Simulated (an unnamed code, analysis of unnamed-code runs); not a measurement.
# H_S (+1) in a 64-atom cell of MgS (Fm-3m), part 2 of 2

Aim: the structure, spin and electronic states of H_S in MgS (Fm-3m) with charge +1. The model is a cell of 64 host atoms with 1 S taken out and 1 H put in.

unnamed code; plane-wave PAW DFT, PBE; relaxation and single points of a defect supercell at fixed charge in a uniform background.

So far: The starting structure; Relaxing the atoms, PBE.

## Step 3: Levels and charges at this geometry

Level of this step: plane-wave PAW DFT, PBE; single point of a charged defect supercell on the structure relaxed with PBE (unnamed code).

The relaxed structure is kept and the sampling changed to a 2×2×2 shifted mesh. This run also reports how far each state near the gap is spread.

The sampling is now a 2×2×2 shifted mesh.

qp1.point/input.yaml

```yaml
crystal:
  checkpoint: "../qp1.relax_smeared.run"
  host: checkpoint
total_charge: 1
basis:
  ecutwfc: 420
  xc_grid: 2
hamiltonian:
  xc: pbe
kpoints:
  mp_grid: { grid: [2, 2, 2], shift: [0.5, 0.5, 0.5] }
scf:
  occupations: { method: fermi_dirac, width: 0.01 }
  max_iter: 60
output:
  forces: true
  eigenvalues: true
  charged_corrections:
    epsilon: 5.41
    static_epsilon: 16.34
    defect_position: [0.25, 0.5, 0.5]
  eigenstates: { localisation: true }
  populations: true
  band_densities: [{ bands: [v1, v1] }, { bands: [c1, c1] }]
  write_density: true
  write_potential: true
  volumetric_format: npy
checkpoint:
  read: "../qp1.relax_smeared.run"
  write: "../qp1.point.run"
  compress: false
  write_wavefunctions: false
  write_every: 100000
```

On the command line:

```bash
$ dft run input.yaml --threads 4 --pin off --max-ram 14131MiB --backend cpu --events-out ev --progress --plain --runs-dir out
```

Numbers of over 12 decimals in the logs are rounded to 6 here.

What it wrote:

```text
[...]
crystal.checkpoint: the structure is that of <dir>, a `relax` run, at its step 13: its result, under pbe at a charge of 1 e; 64 atoms read, 0 with a starting moment; crystal.structure_sha256 for this input is
[...]
Crystal: 64 atoms, lattice volume = 1144.066 Å³
Basis set: ecut = 420 eV, 22335 PW (Γ), exchange–correlation on 144×144×144 points (8 copies of the dense FFT grid, shifted against one another)
Bands: 317, of which v1, the nominal top of the filled ones, is band 253 counted from 1 (252 counted from 0)
Symmetry: 1 space group operations
[...]
k-points: 4 of 8 (time reversal used)
[...]
iter 1 solved again at ethr=4.74e-6 eV; its pass at ethr=3.10e-3 eV (dr2=2.40e-2 eV) is discarded
[...]
SCF iter   6: F=-89638.509908 eV  HF=-89638.509908 eV  |F-HF|=2.16e-8  |Δ(HF+E_count)|=   6.92e-7  Δρ=2.44e-6  dr2=7.72e-8  ethr=1.98e-11  ⟨swp⟩=16.2  Hψ=11347  notcnv=0
SCF 1 converged in 6 iterations: F = -89638.509908 eV  dr2 = 7.72e-8
[...]
SCF converged after 6 iterations
Free energy (F): -89638.509908 eV
[...]
Internal energy: -89638.509908 eV  (E = F + TS)
E sigma→0 (E₀):  -89638.509908 eV
Fermi energy:    7.655977 eV
[...]
--- Forces (eV/Å), atoms counted from 1 ---
  atom   1  Mg     0.00557733     0.00023371     0.00027612
  atom   2  Mg     0.00547922     0.00541780     0.00548357
  [... 9 atoms left out ...]
  atom  12  Mg    -0.00817223     0.02255821    -0.00841604
  [... 6 atoms left out ...]
  atom  19  Mg    -0.00845726    -0.00840967     0.02196169
  [... 5 atoms left out ...]
  atom  25  Mg     0.02214193    -0.00832370    -0.00841763
  [... 1 atom left out ...]
  atom  27  Mg    -0.00235646    -0.00258368     0.01252008
  atom  28  Mg    -0.00251084     0.01314503    -0.00243495
  [... 2 atoms left out ...]
  atom  31  H     -0.01670697    -0.01749013    -0.01621942
  atom  32  S      0.00354747     0.00111780     0.00122873
  [... 24 atoms left out ...]
  atom  57  Mg     0.01252202    -0.00256814    -0.00261958
  [... 3 atoms left out ...]
  atom  61  S      0.00129669     0.00325085     0.00112247
  atom  62  S      0.00117949     0.00118913     0.00359555
  [... 2 atoms left out ...]
  max |Σ_I F_I| component: 3.27e-5 eV/Å
--- Charged-cell corrections in eV (Makov–Payne, q = +1.000 e, ε = 5.410 of the electrons, 16.340 with the ions) ---
[...]
E_corr1          = +0.361032  (monopole, q²α_M/2εL)
  F Makov-Payne    = n/a  (the rows are of the electrons' constant alone; dft place-levels tells what screens the charge)
[...]
--- Band table (eV) ---
[...]
[... further k-points left out ...]
--- Löwdin populations: 64 sites ---
  site symbol       q [e]
     0     Mg      8.5535
     1     Mg      8.5545
  [... 9 atoms left out ...]
    11     Mg      8.5648
  [... 6 atoms left out ...]
    18     Mg      8.5650
  [... 5 atoms left out ...]
    24     Mg      8.5649
  [... 1 atom left out ...]
    26     Mg      8.5638
    27     Mg      8.5638
  [... 2 atoms left out ...]
    30      H      1.6464
    31      S      7.2848
  [... 24 atoms left out ...]
    56     Mg      8.5638
  [... 3 atoms left out ...]
    60      S      7.2848
    61      S      7.2848
  [... 2 atoms left out ...]
  spilling = 0.009106 (of n_electrons = 506.000000)
--- Band densities, each state counted as filled ---
  window                                       electrons  max residual (eV)  cut levels
  bands: [v1, v1]                               2.000000             1.4e-9           1
  bands: [c1, c1]                               2.000000             1.1e-4           0
```

Elapsed: 3.3 min, on 4 threads of Arm Neoverse N1, shared host; peak memory 5.9 GiB; 13 min of CPU time.

Under PBE at a 2×2×2 shifted mesh the largest force component on this structure is 0.02 eV/Å.

From eigenstates.tsv, first k-point; energies on the run's zero. The participation number counts the atoms that a state is spread over, of 64; bands count from 0.

| spin | band | energy (eV) | occupation | participation | largest share on | share |
| --- | --- | --- | --- | --- | --- | --- |
| both | 247 | 5.547 | 2.00 | 36.1 | S45 | 0.05 |
| both | 248 | 5.692 | 2.00 | 27.4 | S39 | 0.10 |
| both | 249 | 5.693 | 2.00 | 27.4 | S39 | 0.10 |
| both | 250 | 5.757 | 2.00 | 33.6 | S24 | 0.04 |
| both | 251 | 5.923 | 2.00 | 36.1 | S55 | 0.05 |
| both | 252 | 5.923 | 2.00 | 36.1 | S21 | 0.04 |
| both | 253 | 9.371 | 0.00 | 40.5 | Mg58 | 0.05 |
| both | 254 | 9.439 | 0.00 | 34.7 | Mg52 | 0.06 |
| both | 255 | 9.440 | 0.00 | 34.6 | Mg43 | 0.05 |
| both | 256 | 9.761 | 0.00 | 32.8 | H31 | 0.10 |
| both | 257 | 10.113 | 0.00 | 20.2 | H31 | 0.14 |

Under PBE at the first k-point of a 2×2×2 shifted mesh, the highest filled state is spread over 36 of 64 atoms, and the lowest empty one, 3.45 eV above it, is spread over 40 of 64 atoms.

Löwdin populations of the atoms near the centre, and their excess over far atoms of the same element, which can also hold differences between inequivalent host sites (the log counts sites from 0):

| atom | distance from the centre (Å) | electrons | excess |
| --- | --- | --- | --- |
| H31 | 0.43 | 1.646 | - |
| Mg19 | 2.55 | 8.565 | 0.011 |
| Mg12 | 2.55 | 8.565 | 0.011 |
| Mg25 | 2.55 | 8.565 | 0.011 |
| Mg57 | 2.79 | 8.564 | 0.010 |
| Mg28 | 2.79 | 8.564 | 0.010 |
| Mg27 | 2.79 | 8.564 | 0.010 |
| S61 | 3.62 | 7.285 | -0.004 |

Smooth density of the highest filled band in the ac plane at fractional y = 0.500, through the centre, with atoms of Mg and S and H within 0.45 Å of it.

Ten even steps from '_' (0.00 × 1e-2 Å⁻³) to '@' (1.72 × 1e-2 Å⁻³), each cell a mean:
```
________::##@@**----..______________..--++==..::..________
________..--****--..__________________..--==::..__________
__________..::::..______________________......____________
::--::____________________......________________________..
++%%**::________________..::----::______________________..
..####--..____________..----..::--..________________::==::
::::::..______________..----::::--..______________..--##%%
==..__________________..::----::..__________________::++##
::..______________________......____________..________..::
________________________________________..::==--..________
______________________________________..--==##@@++..______
____________________________________..==**--::%%**::______
____________________________________..==@@%%--==--..______
______________________________________::++##++::..________
____________________________......______..::::..__________
::::..____________________..--++--..__________________..::
====::..________________....++@@##--________________..::--
__----..______________..==--..==**::..______________::--::
::--::..______________::**@@++......________________..----
--::..________________..--**++::______________________..--
..__________......________......________________________..
__________..::++++--..____________________..::::..________
________..::==##@@##::__________________..--++++::________
______..::++==__++**--..____________..::--..::++--..______
```
Columns run along a (10.5 Å), rows up along c (10.5 Å). Atoms in or near the plane, at fractional coordinates: Mg at (0.00, 0.00), Mg at (0.25, 0.26), S at (0.00, 0.25), S at (0.25, 0.01), Mg at (0.01, 0.50), Mg at (0.25, 0.77), S at (0.00, 0.75), H at (0.23, 0.48), Mg at (0.50, 0.00), Mg at (0.75, 0.25), S at (0.50, 0.26), S at (0.75, 0.00), Mg at (0.52, 0.50), Mg at (0.75, 0.75) and more.

Smooth density of the lowest empty band in the ac plane at fractional y = 0.500, through the centre, with atoms of Mg and S and H within 0.45 Å of it.

Values in units of 1e-3 Å⁻³, 13 rows by 16 columns, each cell a mean:
```
1.8 1.3 0.5 1.3 2.2 1.4 1.3 2.0 2.8 2.7 0.9 2.9 2.9 1.1 2.3 2.4
2.2 1.0 0.8 0.9 0.9 1.0 1.2 2.6 4.8 4.3 2.3 1.3 1.0 1.3 2.3 3.0
1.1 1.1 2.0 2.1 2.5 1.9 0.9 1.1 5.4 5.8 4.6 2.6 2.0 2.9 3.1 3.0
1.0 1.7 3.6 4.6 5.2 4.5 1.2 0.8 1.1 2.5 3.1 2.0 1.9 2.4 2.8 2.3
1.5 2.0 3.4 6.4 8.6 7.2 3.9 1.6 1.0 1.1 1.2 1.2 1.2 1.0 0.8 1.0
2.5 3.8 3.0 2.3 3.6 6.1 8.0 5.7 2.3 1.5 0.6 2.1 3.3 0.8 1.0 1.7
3.0 4.6 5.7 8.1 2.6 3.6 8.0 5.5 3.7 1.4 0.7 2.0 2.0 1.5 1.8 2.0
2.4 3.8 5.4 7.6 4.1 2.7 4.2 4.3 2.5 1.5 0.6 0.6 0.6 0.5 1.3 2.0
3.3 1.8 3.3 4.8 4.3 3.4 1.9 1.8 1.6 0.9 1.2 1.2 1.1 1.3 1.1 2.4
3.7 3.3 2.4 2.3 2.8 2.4 1.3 1.1 1.1 1.9 2.6 1.9 2.0 2.1 1.9 1.8
1.9 1.6 1.7 2.0 1.8 1.4 0.8 2.4 3.6 2.7 2.9 2.5 2.2 2.6 1.9 1.5
2.1 1.3 0.7 1.2 1.2 0.5 0.9 2.4 3.3 2.5 1.2 1.4 1.7 1.4 2.1 2.5
1.9 1.2 0.5 1.4 3.0 2.3 1.2 1.6 2.3 1.9 0.7 3.0 3.0 1.7 2.3 2.0
```
Columns run along a (10.5 Å), rows up along c (10.5 Å). Atoms in or near the plane, at fractional coordinates: Mg at (0.00, 0.00), Mg at (0.25, 0.26), S at (0.00, 0.25), S at (0.25, 0.01), Mg at (0.01, 0.50), Mg at (0.25, 0.77), S at (0.00, 0.75), H at (0.23, 0.48), Mg at (0.50, 0.00), Mg at (0.75, 0.25), S at (0.50, 0.26), S at (0.75, 0.00), Mg at (0.52, 0.50), Mg at (0.75, 0.75) and more.

Valence density in the ac plane at fractional y = 0.500, through the centre, with atoms of Mg and S and H within 0.45 Å of it. It is the smooth field of the valence electrons, not physical close to the nuclei.

Values in e/Å³, 13 rows by 16 columns, each cell a mean:
```
 5  0  0  1  1  1  0  3  5  0  0  1  1  1  0  3
 0  0  0  0  0  0  0  0  0  0  0  0  0  0  0  0
 1  1  0  5  9  0  0  1  1  0  0  3  5  0  0  1
 1  1  0  3  5  0  1  1  1  1  0  5 10  0  0  1
 1  0  0  0  0  0  0  0  0  0  0  0  0  0  0  0
 2  0  0  0  0  0  0  0  2  0  0  1  1  0  0  1
14  1  0  1  0  0  0  3 15  1  0  1  1  1  0  5
 1  0  0  0  0  0  0  0  1  0  0  1  1  0  0  0
 1  0  0  0  1  0  0  1  1  0  0  0  0  0  0  1
 1  1  0  8 12  0  1  1  1  1  0  7 12  0  0  1
 1  0  0  1  1  0  0  1  1  0  0  1  2  0  0  1
 0  0  0  0  1  0  0  0  0  0  0  0  0  0  0  0
10  0  0  1  1  1  0  5 10  0  0  1  1  1  0  5
```
Columns run along a (10.5 Å), rows up along c (10.5 Å). Atoms in or near the plane, at fractional coordinates: Mg at (0.00, 0.00), Mg at (0.25, 0.26), S at (0.00, 0.25), S at (0.25, 0.01), Mg at (0.01, 0.50), Mg at (0.25, 0.77), S at (0.00, 0.75), H at (0.23, 0.48), Mg at (0.50, 0.00), Mg at (0.75, 0.25), S at (0.50, 0.26), S at (0.75, 0.00), Mg at (0.52, 0.50), Mg at (0.75, 0.75) and more.

From the caveats of place-levels on the PBE run of this state at a 2×2×2 shifted mesh, each cut to its opening words:

- charge +1: it parts from the run at its places by a charge that spreads by about 3.5 Å along one vector (1.8 Å or more is wide), by its potential at epsilon 5.41, taken [...]

## Step 4: Summary of results

| Quantity | Value |
| --- | --- |
| charge | +1 |
| total moment | none, the run has no spin polarisation |
| energy gained in the first finished relaxation of this state as set up | 0.63 eV, from the randomly displaced start |
| largest displacement from the ideal sites | 0.42 Å |
| neighbours of H31 | Mg 2.32, Mg 2.32, Mg 2.33, Mg 3.06, Mg 3.06, Mg 3.06 Å |
| move of H31 off its site | 0.42 Å |
| highest filled state at the first k-point | spread over 36 of 64 atoms |
| lowest empty state at the first k-point | 3.45 eV above it, spread over 40 of 64 atoms |

In words: At charge +1 the cell relaxes by 0.63 eV from its start (a figure that depends in part on that start) in its first finished relaxation; after the last one (PBE) atoms stand up to 0.42 Å from the ideal sites; at the first k-point the highest filled state is spread over 36 of 64 atoms and the lowest empty one lies 3.45 eV above it. place-levels (PBE) holds charge +1 at 0 μB, and puts (+1/0) at 2.77 eV (with band filling) above the valence top, with a gap of 2.76 eV. The energy fell by 0.634 eV from the randomly displaced start; against the sites as typed, H31 ends farthest off, by 0.42 Å, once the mean shift is taken out. Against a neutral run at the same places, place-levels reads the difference in charge as wide (3.53 Å where it is widest against the cell, wide from 1.81 Å); the carrier so read can be that of either run. Limits: PBE makes the gap too small and tends to spread out bound carriers.

[Logs are printed without paths, hosts, clocks, repeated set-up lines and the standing remarks that a program may print on its own settings, such as how far it seeks lower states.]

[Hosts, paths, dates, database ids (printed as entryN), source tags and the programs' standing remarks are cut or masked in the printed files.]

[A defect's name tells the site on which it was built; relaxed atoms can leave that site.]

[For some hosts the program warned that the k-mesh of the response run may be too coarse for force constants and the static dielectric constant; such warnings are not shown here.]
